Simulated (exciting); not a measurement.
# Ce L₃-edge absorption of CeO2, all-electron BSE, part 2 of 2

Aim: the Ce L₃ absorption edge of CeO2 with the electron–hole interaction treated explicitly, and what each term of the kernel does.

exciting sodium; X-ray absorption, core-level Bethe-Salpeter equation, exchange and statically screened direct term, Tamm-Dancoff, all-electron LAPW+lo PBE.

So far. Step 6 (Exchange alone): Maxima (height): 8.6 eV (0.98) and 20.3 eV (0.32). The spectrum is that of the independent-particle run within 1 %. Step 7 (Direct term alone): Maxima (height): 8.7 eV (1.00) and 19.9 eV (0.33). The spectrum is that of the singlet run within 1 %.

## 9. Coarser mesh

Changed against the first singlet run: k mesh from 4×4×4 to 2×2×2.

input.xml

```
<input>
  <title>CeO2</title>
  <structure speciespath="." autormt="false" epslat="1.0e-5">
    <crystal>
      <basevect>0.0000000000 5.1091580359 5.1091580359</basevect>
      <basevect>5.1091580359 0.0000000000 5.1091580359</basevect>
      <basevect>5.1091580359 5.1091580359 0.0000000000</basevect>
    </crystal>
    <species speciesfile="Ce.xml" rmt="2.464">
      <atom coord="0.0000000000 0.0000000000 0.0000000000"/>
    </species>
    <species speciesfile="O.xml" rmt="1.828">
      <atom coord="0.7500000000 0.7500000000 0.7500000000"/>
      <atom coord="0.2500000000 0.2500000000 0.2500000000"/>
    </species>
  </structure>
  <groundstate do="skip" xctype="GGA_PBE" ngridk="5 5 5" rgkmax="7" gmaxvr="14" nempty="8" swidth="0.001" maxscl="100" epsengy="1e-5"/>
  <xs xstype="BSE" ngridk="2 2 2" ngridq="2 2 2" vkloff="0.097 0.273 0.493" rgkmax="7" nempty="32" gqmax="3" lmaxapwwf="5" lmaxemat="3" broad="0.06394" tevout="true">
    <energywindow intv="206.394 208.011" points="439"/>
    <screening screentype="full" nempty="49"/>
    <BSE xas="true" xasspecies="1" xasatom="1" xasedge="L3" bsetype="singlet" nstlxas="1 28"/>
    <qpointset>
      <qpoint>0 0 0</qpoint>
    </qpointset>
    <plan>
      <doonly task="xsgeneigvec"/>
      <doonly task="writepmatxs"/>
      <doonly task="scrgeneigvec"/>
      <doonly task="scrwritepmat"/>
      <doonly task="screen"/>
      <doonly task="scrcoulint"/>
    </plan>
  </xs>
</input>
```

input.xml for the exchange start (cutoff and plan only)

```
  gqmax="2"
  <plan>
    <doonly task="exccoulint"/>
  </plan>
```

input.xml for the last start (plan only)

```
  <plan>
    <doonly task="bse"/>
  </plan>
```

Run with:

```bash
$ OMP_NUM_THREADS=1 mpirun -n 4 exciting
$ OMP_NUM_THREADS=1 mpirun -n 4 exciting
$ OMP_NUM_THREADS=4 exciting
```

Numbers of over 12 decimals in the logs are rounded to 6 here.

Log:

```text
| EXCITING SODIUM started for task xsgeneigvec ( 301)                          =
One-shot GS runs for BSE calculations
One-shot GS runs for k+qmt/2 grids
Info(xsgeneigvec): Generating eigenvectors for Q-point      1
Info(xsgeneigvec): Generation of eigenvectors finished
| EXCITING SODIUM started for task writepmatxs ( 320)                          =
Info(writepmatxs): Momentum matrix elements finished
| EXCITING SODIUM started for task scrgeneigvec ( 401)                         =
One-shot GS runs for BSE calculations
One-shot GS runs for k+qmt/2 grids
[...]
Info(setup_bse_block): Setting up RR part of hamiltonian
Info(setup_bse_block): Singlet spin state
Info(bse): Diagonalizing RR Hamiltonian (TDA)
Info(bse): Invoking Lapack routine ZHEEVR
       896 eigen solutions found in the interval:
         i1=       1 i2=     896
Info(bse): Writing excition energies and oscillator strengths to text file.
Info(makespectrum_dist): Making spectrum using formula for coupling with time reversed AR basis.
Info(makespectrum_dist): Using formalism for vanishing momentum transfer.
Info(writederived): Writing quantities derived from the macroscopic dielectric function.
Info(bselauncher): Spectrum finished for iqmt=  1
Info(bselauncher): All done for BSE type singlet
```

The job ended after 66 s (4 MPI ranks of Arm Neoverse V1, shared host).

These settings are cheaper. Against the singlet run the r.m.s. difference is 3 %. A coarse mesh samples few band energies, and it inflates the long-range part of the attraction.

| E (eV) | first run | this run |
| --- | --- | --- |
| -7.0 | 0.03 | 0.03 |
| -6.0 | 0.03 | 0.03 |
| -5.0 | 0.04 | 0.04 |
| -4.0 | 0.05 | 0.05 |
| -3.0 | 0.06 | 0.06 |
| -2.0 | 0.07 | 0.07 |
| -1.0 | 0.09 | 0.10 |
| 0.0 | 0.12 | 0.13 |
| 1.0 | 0.16 | 0.17 |
| 2.0 | 0.24 | 0.25 |
| 3.0 | 0.38 | 0.39 |
| 4.0 | 0.57 | 0.58 |
| 5.0 | 0.72 | 0.73 |
| 6.0 | 0.79 | 0.79 |
| 7.0 | 0.86 | 0.87 |
| 8.0 | 0.96 | 0.98 |
| 9.0 | 0.98 | 0.99 |
| 10.0 | 0.79 | 0.76 |
| 11.0 | 0.55 | 0.52 |
| 12.0 | 0.40 | 0.38 |
| 13.0 | 0.32 | 0.31 |
| 14.0 | 0.28 | 0.27 |
| 15.0 | 0.26 | 0.26 |
| 16.0 | 0.26 | 0.26 |
| 17.0 | 0.28 | 0.28 |
| 18.0 | 0.31 | 0.32 |
| 19.0 | 0.33 | 0.34 |
| 20.0 | 0.33 | 0.33 |
| 21.0 | 0.33 | 0.32 |
| 22.0 | 0.32 | 0.32 |
| 23.0 | 0.33 | 0.32 |
| 24.0 | 0.30 | 0.29 |
| 25.0 | 0.26 | 0.24 |
| 26.0 | 0.22 | 0.21 |
| 27.0 | 0.19 | 0.19 |

## 10. The levels of theory side by side

| level | curve passes 0.15 (eV) | highest maximum (eV) | its height |
| --- | --- | --- | --- |
| IP | 0.8 | 8.6 | 0.98 |
| RPA | 0.8 | 8.6 | 0.98 |
| direct only | 0.8 | 8.7 | 1.00 |
| singlet | 0.8 | 8.7 | 1.00 |

| E (eV) | IP | RPA | direct only | singlet |
| --- | --- | --- | --- | --- |
| -7.0 | 0.03 | 0.03 | 0.03 | 0.03 |
| -6.0 | 0.03 | 0.03 | 0.03 | 0.03 |
| -5.0 | 0.04 | 0.04 | 0.04 | 0.04 |
| -4.0 | 0.05 | 0.05 | 0.05 | 0.05 |
| -3.0 | 0.06 | 0.06 | 0.06 | 0.06 |
| -2.0 | 0.07 | 0.07 | 0.07 | 0.07 |
| -1.0 | 0.09 | 0.09 | 0.09 | 0.09 |
| 0.0 | 0.12 | 0.12 | 0.12 | 0.12 |
| 1.0 | 0.17 | 0.17 | 0.16 | 0.16 |
| 2.0 | 0.24 | 0.24 | 0.24 | 0.24 |
| 3.0 | 0.37 | 0.37 | 0.38 | 0.38 |
| 4.0 | 0.58 | 0.58 | 0.57 | 0.57 |
| 5.0 | 0.74 | 0.74 | 0.72 | 0.72 |
| 6.0 | 0.80 | 0.80 | 0.79 | 0.79 |
| 7.0 | 0.88 | 0.88 | 0.86 | 0.86 |
| 8.0 | 0.96 | 0.96 | 0.96 | 0.96 |
| 9.0 | 0.96 | 0.96 | 0.98 | 0.98 |
| 10.0 | 0.79 | 0.79 | 0.79 | 0.79 |
| 11.0 | 0.56 | 0.56 | 0.55 | 0.55 |
| 12.0 | 0.40 | 0.40 | 0.40 | 0.40 |
| 13.0 | 0.31 | 0.31 | 0.32 | 0.32 |
| 14.0 | 0.27 | 0.27 | 0.28 | 0.28 |
| 15.0 | 0.25 | 0.25 | 0.26 | 0.26 |
| 16.0 | 0.24 | 0.24 | 0.26 | 0.26 |
| 17.0 | 0.25 | 0.25 | 0.28 | 0.28 |
| 18.0 | 0.28 | 0.28 | 0.31 | 0.31 |
| 19.0 | 0.30 | 0.30 | 0.33 | 0.33 |
| 20.0 | 0.32 | 0.32 | 0.33 | 0.33 |
| 21.0 | 0.32 | 0.32 | 0.33 | 0.33 |
| 22.0 | 0.31 | 0.31 | 0.32 | 0.32 |
| 23.0 | 0.31 | 0.31 | 0.33 | 0.33 |
| 24.0 | 0.31 | 0.31 | 0.30 | 0.30 |
| 25.0 | 0.27 | 0.27 | 0.26 | 0.26 |
| 26.0 | 0.23 | 0.23 | 0.22 | 0.22 |
| 27.0 | 0.20 | 0.20 | 0.19 | 0.19 |

## 11. Outcome

* absorber and edge: Ce L₃, atom 1
* surroundings: 8 O at 2.34 Å (cubic, site symmetry m-3m)
* first bright state: 3.47 eV from the Kohn–Sham onset, on this mesh
* highest maximum: 8.7 eV
* cost of the BSE run: 12 min on 4 MPI ranks of Arm Neoverse V1, shared host; the last task ran on as many threads

Is a core exciton bound? No bright one: the first bright state (over 5 % of the brightest) lies at 3.47 eV from the Kohn–Sham onset; weaker or dark states reach down to -4.16 eV. Exchange alone changes the independent-particle spectrum by 0.0 % r.m.s. Leaving exchange out of the full kernel changes the spectrum by 0.0 % r.m.s. Binding energies aren't converged on 64 k points, and fine structure above the first lines is partly noise of the mesh. The kernel cutoff is low for a compact core orbital, so the effect of exchange is a lower bound. The zero comes from the shifted mesh, which comes near the band minimum without meeting it. The conduction states carry no spin here, so the exchange coupling to the spinor core hole is only partly held. This core level is treated alone, with no coupling to its spin–orbit partner. The Kohn–Sham onset, 5628 eV, is no photon energy (tabulated edge of the element: 5723 eV): the scale needs a rigid shift. No quasiparticle correction widens the gap or stretches the bands. Vibrations and energy-dependent lifetimes are left out. The structure is a published determination, not relaxed.

[Banner, clock and machine lines of the logs are left out without a mark of their own.]

[Logs are printed without paths, hosts, clocks, repeated set-up lines and the standing remarks that a program may print on its own settings, such as how far it seeks lower states.]

[Hosts, paths, dates, database ids (printed as entryN), source tags and the programs' standing remarks are cut or masked in the printed files.]
